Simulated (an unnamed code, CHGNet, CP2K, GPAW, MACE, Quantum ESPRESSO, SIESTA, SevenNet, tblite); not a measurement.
## CP2K on MgAl2C2 (P-3m1) (90 atoms): settings against a plane-wave reference

Aim: run MgAl2C2 (P-3m1) (90 atoms) in CP2K and see how near its forces come to a plane-wave reference.

Calculated with CP2K 2026.2; the method is named at each step.

### Step 1. The starting structure

The cell holds 90 atoms: 18 Mg, 36 Al and 36 C. Its edges and angles: a = 10.131 Å, b = 10.131 Å, c = 11.634 Å, α = 90.0°, β = 90.0°, γ = 120.0°. It derives from MgAl2C2 (P-3m1), repeated 3×3×2. MgAl2C2, space group P-3m1, structure from the Crystallography Open Database, 3 x 3 x 2 conventional cells; every coordinate displaced by a Gaussian of 0.01 Å. Then every atom was moved at random, 0.05 Å r.m.s. a Cartesian component.

The yardstick, on the same geometry:

* method: Kohn-Sham DFT, PBE, PAW, plane waves (unnamed code); cutoff 420 eV, Γ point, fermi-dirac smearing of 0.05 eV; PAW set soft_2
* r.m.s. force component: 1.39 eV/Å
* longest force: 4.947 eV/Å
* pressure: 3.651 GPa
* gap (highest filled to lowest empty level): 1.826 eV
* SCF cycles: 8
* time: 9.1 s on 4 threads of Arm Neoverse V2, shared host
* CPU time: 34 s

### Step 2. PBE, DZVP-UZH, 1200/50 Ry, diagonalisation

Method: Kohn-Sham DFT, PBE, GTH-PBE pseudopotentials, Gaussian and plane waves, DZVP-MOLOPT (UZH set), diagonalisation.

input.inp reads:

```
&GLOBAL
  PROJECT cell
  RUN_TYPE ENERGY_FORCE
  PRINT_LEVEL LOW
&END GLOBAL
&FORCE_EVAL
  METHOD QS
  STRESS_TENSOR ANALYTICAL
  &DFT
    BASIS_SET_FILE_NAME BASIS_MOLOPT_UZH
    POTENTIAL_FILE_NAME POTENTIAL_UZH
    &MGRID
      CUTOFF 1200
      REL_CUTOFF 50
      NGRIDS 5
    &END MGRID
    &QS
      EPS_DEFAULT 1.0E-12
    &END QS
    &SCF
      SCF_GUESS ATOMIC
      EPS_SCF 1.0E-06
      MAX_SCF 200
      ADDED_MOS 44
      &DIAGONALIZATION
        ALGORITHM STANDARD
      &END DIAGONALIZATION
      &SMEAR ON
        METHOD FERMI_DIRAC
        ELECTRONIC_TEMPERATURE [K] 580
      &END SMEAR
      &MIXING
        METHOD BROYDEN_MIXING
        ALPHA 0.15
        NBROYDEN 8
      &END MIXING
      &PRINT
        &RESTART OFF
        &END RESTART
      &END PRINT
    &END SCF
    &XC
      &XC_FUNCTIONAL PBE
      &END XC_FUNCTIONAL
    &END XC
    &PRINT
      &MULLIKEN ON
      &END MULLIKEN
      &HIRSHFELD ON
        SHAPE_FUNCTION DENSITY
      &END HIRSHFELD
      &MO ON
        EIGENVALUES T
        OCCUPATION_NUMBERS T
        MO_INDEX_RANGE 205 228
        &EACH
          QS_SCF 0
        &END EACH
        ADD_LAST NUMERIC
      &END MO
    &END PRINT
  &END DFT
  &SUBSYS
    &CELL
      A 10.13100 0.00000 0.00000
      B -5.06550 8.77370 0.00000
      C 0.00000 0.00000 11.63400
    &END CELL
    &COORD
      Mg -5.02766 8.73115 0.01384
      Al 0.05896 1.92513 2.14799
      Al 1.75352 1.01994 3.69368
      C -0.00957 1.89766 4.36054
      C 1.61144 1.02266 1.47833
      Mg 10.06540 0.05273 5.76779
      Al -0.05886 1.97584 7.98372
      Al 1.65844 1.00459 9.41796
      C 0.00426 1.93267 10.19697
      C 1.72723 0.86842 7.37526
      Mg 8.44819 2.91313 11.59526
      Al -1.65662 4.84256 2.06294
      Al -0.01459 3.84499 3.62062
      C -1.60637 4.83168 4.32494
      C -0.02811 3.85385 1.54907
      Mg -1.62066 2.93200 5.86621
      Al -1.60546 4.88116 7.99500
      Al 0.03070 3.75795 9.42447
      C -1.69289 4.95275 9.97569
      C -0.02011 3.88052 7.33652
      Mg -3.36228 5.91751 0.06608
      Al -3.43578 7.89466 2.25141
      Al -1.68630 6.81857 3.57920
      C -3.34247 7.81640 4.33297
      C -1.68858 6.94131 1.51998
      Mg -3.32059 5.82547 5.74941
      Al -3.33923 7.76692 8.04107
      Al -1.76821 6.83866 9.42645
      C -3.39601 7.80315 10.21267
      C -1.61336 6.78295 7.44529
      Mg 3.36273 0.00851 11.61399
      Al 3.33062 1.88907 2.16532
      Al 5.13753 0.92299 3.64109
      C 3.35898 1.96171 4.30563
      C 5.05973 0.96441 1.62504
      Mg 3.30058 0.10020 5.85981
      Al 3.35665 1.90907 7.97325
      Al 5.12725 0.98046 9.40167
      C 3.27864 1.97242 10.05783
      C 5.05284 1.00529 7.38270
      Mg 1.66326 2.88260 11.61329
      Al 1.62648 4.90090 2.08260
      Al 3.33705 3.86955 3.65436
      C 1.68620 4.91468 4.30458
      C 3.40711 3.93527 1.60247
      Mg 1.66802 2.94191 5.79920
      Al 1.71903 4.92380 7.95068
      Al 3.31547 3.89851 9.46310
      C 1.73443 4.79606 10.16951
      C 3.36461 3.92816 7.36013
      Mg -0.03090 5.85750 11.52441
      Al 0.06271 7.76630 2.11436
      Al 1.78108 6.78549 3.57350
      C 0.07730 7.85632 4.33227
      C 1.65444 6.80427 1.50032
      Mg 0.06854 5.81670 5.72625
[... 30 atom lines left out ...]
      Al 3.37621 7.82711 8.03607
      Al 5.05233 6.85437 9.47252
      C 3.44667 7.85457 10.00466
      C 5.10192 6.85533 7.34745
    &END COORD
    &KIND Mg
      BASIS_SET DZVP-MOLOPT-PBE-GTH-q10
      POTENTIAL GTH-PBE-q10
    &END KIND
    &KIND Al
      BASIS_SET DZVP-MOLOPT-PBE-GTH-q3
      POTENTIAL GTH-PBE-q3
    &END KIND
    &KIND C
      BASIS_SET DZVP-MOLOPT-PBE-GTH-q4
      POTENTIAL GTH-PBE-q4
    &END KIND
  &END SUBSYS
  &PRINT
    &FORCES ON
    &END FORCES
    &STRESS_TENSOR ON
    &END STRESS_TENSOR
  &END PRINT
&END FORCE_EVAL
```

The run is started by

```
> OMP_NUM_THREADS=2 cp2k.psmp -i input.inp > output.txt
```

Numbers of over 12 decimals in the logs are rounded to 6 here.

What it wrote:

```text
CP2K| version string:                                       CP2K version 2026.2
 CP2K| Input file name                                                 input.inp
 GLOBAL| Basis set file name                                    BASIS_MOLOPT_UZH
 GLOBAL| Potential file name                                       POTENTIAL_UZH
 GLOBAL| Run type                                                   ENERGY_FORCE
 GLOBAL| Total number of message passing processes                             1
 GLOBAL| Number of threads for this process                                    2
 TOTAL NUMBERS AND MAXIMUM NUMBERS
  Total number of            - Atomic kinds:                                   3
                             - Atoms:                                         90
                             - Shell sets:                                    90
                             - Shells:                                       450
                             - Primitive Cartesian functions:                450
                             - Cartesian basis functions:                   1170
                             - Spherical basis functions:                   1098
  Maximum angular momentum of- Orbital basis functions:                        2
                             - Local part of the GTH pseudopotential:          2
                             - Non-local part of the GTH pseudopotential:      2
 SCF PARAMETERS         Density guess:                                    ATOMIC
                        max_scf:                                             200
                        eps_scf:                                        1.00E-06
                        added MOs                                        44    0
                        Mixing method:                            BROYDEN_MIXING
                                                charge density mixing in g-space
                        Smear method:                                FERMI_DIRAC
                        Electronic temperature [K]:                        580.0
                        Electronic temperature [a.u.]:                  1.84E-03
                        Accuracy threshold:                             1.00E-10
 Extrapolation method: initial_guess
 Number of electrons:                                                        432
 Number of occupied orbitals:                                                216
 Number of molecular orbitals:                                               260
 Number of orbital functions:                                               1098
 Number of independent orbital functions:                                   1098
 SCF WAVEFUNCTION OPTIMIZATION
  Step     Update method      Convergence         Total energy    Change
     1 NoMix/Diag. 0.15E+00     1.79504791     -1431.5146720300 -1.43E+03
     2 Broy./Diag. 0.15E+00     0.09923405     -1393.1345091966  3.84E+01
     3 Broy./Diag. 0.15E+00     0.18227562     -1408.1940793464 -1.51E+01
     4 Broy./Diag. 0.15E+00     0.02858192     -1421.1581525493 -1.30E+01
[...]
16 Broy./Diag. 0.15E+00     0.00000132     -1418.6614073934 -7.06E-05
    17 Broy./Diag. 0.15E+00     0.00000073     -1418.6614211496 -1.38E-05
  *** SCF run converged in    17 steps ***
  Electronic density on regular grids:       -431.9999999996        0.0000000004
  Core density on regular grids:              431.9999999995       -0.0000000005
  Total charge density on r-space grids:       -0.0000000001
  Total charge density g-space grids:          -0.0000000001
  Overlap energy of the core charge distribution:               5.46031e-09
  Self energy of the core charge distribution:              -3318.257851
  Core Hamiltonian energy:                                    973.968947
  Hartree energy:                                            1175.349447
  Exchange-correlation energy:                               -249.721964
  Electronic entropic energy:                                  -4.7193e-09
  Fermi energy:                                                 0.313054
  Total energy:                                             -1418.661421
  Total energy (extrapolated to T->0):                      -1418.661421
 MO| EIGENVALUES AND OCCUPATION NUMBERS
 MO|
 MO|  Index      Eigenvalue [a.u.]        Eigenvalue [eV]             Occupation
 MO|    205               0.250798               6.824554               2.000000
 MO|    206               0.255101               6.941639               2.000000
 MO|    207               0.255520               6.953062               2.000000
[...]
MO|    227               0.380505              10.354079               0.000000
 MO|    228               0.381620              10.384420               0.000000
 MO| Sum:                                                             432.000000
 MO| E(Fermi):            0.313054 a.u.          8.518624 eV
 !-----------------------------------------------------------------------------!
                     Mulliken Population Analysis
 #  Atom  Element  Kind  Atomic population                           Net charge
       1     Mg       1          9.123017                              0.876983
       2     Al       2          2.731108                              0.268892
       3     Al       2          2.789563                              0.210437
[...]
89     C        3          4.698459                             -0.698459
      90     C        3          4.685451                             -0.685451
 # Total charge                            432.000000                  0.000000
 !-----------------------------------------------------------------------------!
 !-----------------------------------------------------------------------------!
                           Hirshfeld Charges
  #Atom  Element  Kind  Ref Charge     Population                    Net charge
      1       Mg     1      10.000          9.615                         0.385
      2       Al     2       3.000          2.808                         0.192
      3       Al     2       3.000          2.825                         0.175
[...]
89       C      3       4.000          4.387                        -0.387
     90       C      3       4.000          4.381                        -0.381
  Total Charge                                                           -0.000
 !-----------------------------------------------------------------------------!
 ENERGY| Total FORCE_EVAL ( QS ) energy [hartree]          -1418.661442
 FORCES| Atomic forces [hartree/bohr]
 FORCES|   Atom     x               y               z               |f|
 FORCES|      1 -1.42060749E-02  3.68185000E-03 -2.14126821E-02   2.59590358E-02
 FORCES|      2 -3.23328078E-02 -7.96720817E-03 -3.75778744E-02   5.02093967E-02
 FORCES|      3 -2.39642122E-02 -4.45781744E-03  6.09321915E-02   6.56268814E-02
[...]
FORCES|     89 -2.55006735E-02 -3.50403276E-03 -1.10287317E-02   2.80034912E-02
 FORCES|     90 -9.42421280E-03 -4.02359398E-03  3.65825731E-02   3.79906535E-02
 FORCES| Sum    -1.29727360E-02 -1.26358941E-02 -2.12468202E-02
 FORCES| Total atomic force                                       2.79174689E-02
 STRESS| Analytical stress tensor [bar]
 STRESS|                        x                   y                   z
 STRESS|      x        5.14093291327E+04  -1.11691815727E+03  -2.90057396248E+03
 STRESS|      y       -1.11691815727E+03   5.56329239066E+04   2.58346275834E+03
 STRESS|      z       -2.90057396248E+03   2.58346275834E+03   5.71188089635E+03
 STRESS| 1/3 Trace                                             3.75847113119E+04
```

Banners, paths, timers and routine set-up lines are dropped from the logs unmarked, and long logs keep their key lines alone; longer cuts are marked.

Against the reference:

```yaml
r_m_s_force_component: 1.414 eV/Å
r_m_s_difference_of_force_components: 196.2 meV/Å
longest_difference_of_force_vectors: 996.4 meV/Å
force_difference_over_r_m_s_force: 14.12 %
slope_of_forces_against_the_reference_s: 1.007
correlation_of_force_components: 0.9904
spacing_of_highest_filled_and_lowest_empty_level: 1.773 eV
gap_difference: -0.0528 eV
pressure: 3.759 GPa
pressure_difference: 0.1072 GPa
```

Length of the force difference by element (eV/Å):

```
element  atoms   mean  most
     Al     36  0.057  0.10
      C     36   0.27  0.29
     Mg     18   0.61  1.00
```

Levels nearest the highest filled one (eV from it): -0.80, -0.68, -0.67, -0.64, -0.54, -0.50, -0.49, -0.46, -0.15, -0.13, 0.00, 0.00, 1.77, 1.82, 2.30, 2.40, 2.49, 2.52, 2.58, 2.61, 2.65, 2.71, 2.73, 2.76.

The surroundings of C74, picked at random, nearest first, numbered as they follow in the input and with coordinates relative to it.

```
atom      x      y      z  distance (Å)  bonds  Hirshfeld charge (e)     Fx     Fy  Fz (eV/Å)
 C74   0.00   0.00   0.00          0.00      7                 -0.39  -0.35   1.30      -2.02
Al73   1.66  -0.86  -0.66          1.98      4                  0.18   0.20  -0.29       2.23
Al43  -1.77  -0.92  -0.70          2.11      4                  0.19   0.93   0.87       2.16
Al72   0.01   0.14  -2.21          2.22      4                  0.19  -0.93  -1.18      -0.85
Al83  -0.04   2.12  -0.76          2.25      4                  0.19   0.02  -1.83       4.54
Mg76   0.00  -1.86   1.53          2.41      6                  0.39   0.35   0.10      -0.48
Mg26   1.70   1.04   1.39          2.43      6                  0.39  -0.32   0.03       0.29
Mg86  -1.79   1.10   1.50          2.58      6                  0.38   0.38  -0.14      -1.16
 C64   1.56  -2.87  -0.08          3.27      7                 -0.39   1.66   0.72      -1.48
```

Forces lie 14 % from the reference's.

The forces add up to 1.4 eV/Å instead of zero, usually a sign of too coarse a grid.

(Part 1 of 2 ends here.)

[Also dropped from logs without a mark: logging warnings of Python, and SIESTA's first energy breakdown and zero terms.]

[Logs are printed without paths, hosts, clocks, repeated set-up lines and the standing remarks that a program may print on its own settings, such as how far it seeks lower states.]

[Hosts, paths, dates, database ids (printed as entryN), source tags and the programs' standing remarks are cut or masked in the printed files.]

[This study's Quantum ESPRESSO runs used version 7.5.]
